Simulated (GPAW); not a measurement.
# Calculated records

## CaSe: optical spectrum from first principles

It takes space group Fm-3m (No. 225, cubic). Conventional cell: a = 5.912 Å, b = 5.912 Å, c = 5.912 Å, α = 90.00°, β = 90.00°, γ = 90.00°. Se has 6 Ca at 2.96 Å nearest. Ca has 6 Se at 2.96 Å nearest. Farther neighbours and most contacts between anions are not listed.

```yaml
method: DFT, PBE, plane-wave PAW (GPAW data sets), scalar-relativistic, RPA, optical limit (and 2 further levels or steps)
program: GPAW 26.7.0
settings_of_one_run: response mesh 10×10×10, line width 0.1 eV, local field cutoff 60 eV, cutoff 500 eV, RPA kernel
cost: 3 runs, 96 s in all on 1 thread of Arm Neoverse V1, shared host (the runs of this entry)
notes: The database entry behind the starting cell differs from later determinations by our own check (0.1 to 0.3 % short, probably kX units). Excitons and phonon-assisted transitions are missing; PBE gaps are as a rule too small, which pulls the onset down and ε∞ up. Distinct maxima of Im ε, read by a parabola through the highest points, lie at 4.58 eV (6.9), 5.16 eV (6.7), 5.50 eV (6.8) and 6.29 eV (6.8).
electronic_dielectric_constant_eps_infinity_mean_over_x_y_and_z_by_symmetry_where_fewer_were_run_rpa: 5.16
main_peak_of_im_epsilon_first_axis: 4.58 eV
centre_of_weight_of_the_strongest_loss_peak_in_the_window_first_axis: 14.7 eV
```

At this level (PBE, RPA) CaSe has ε∞ = 5.16 and n = 2.29 at 1550 nm, and Im ε peaks at 4.6 eV. On the mesh the gap is 2.04 eV and the least direct gap 2.98 eV, so on this mesh the band edges lie at different points.

[Machine, clock and banner lines and Python warnings are left out of the logs.]

[Logs are printed without paths, hosts, clocks, repeated set-up lines and the standing remarks that a program may print on its own settings, such as how far it seeks lower states.]

[Hosts, paths, dates, database ids (printed as entryN), source tags and the programs' standing remarks are cut or masked in the printed files.]
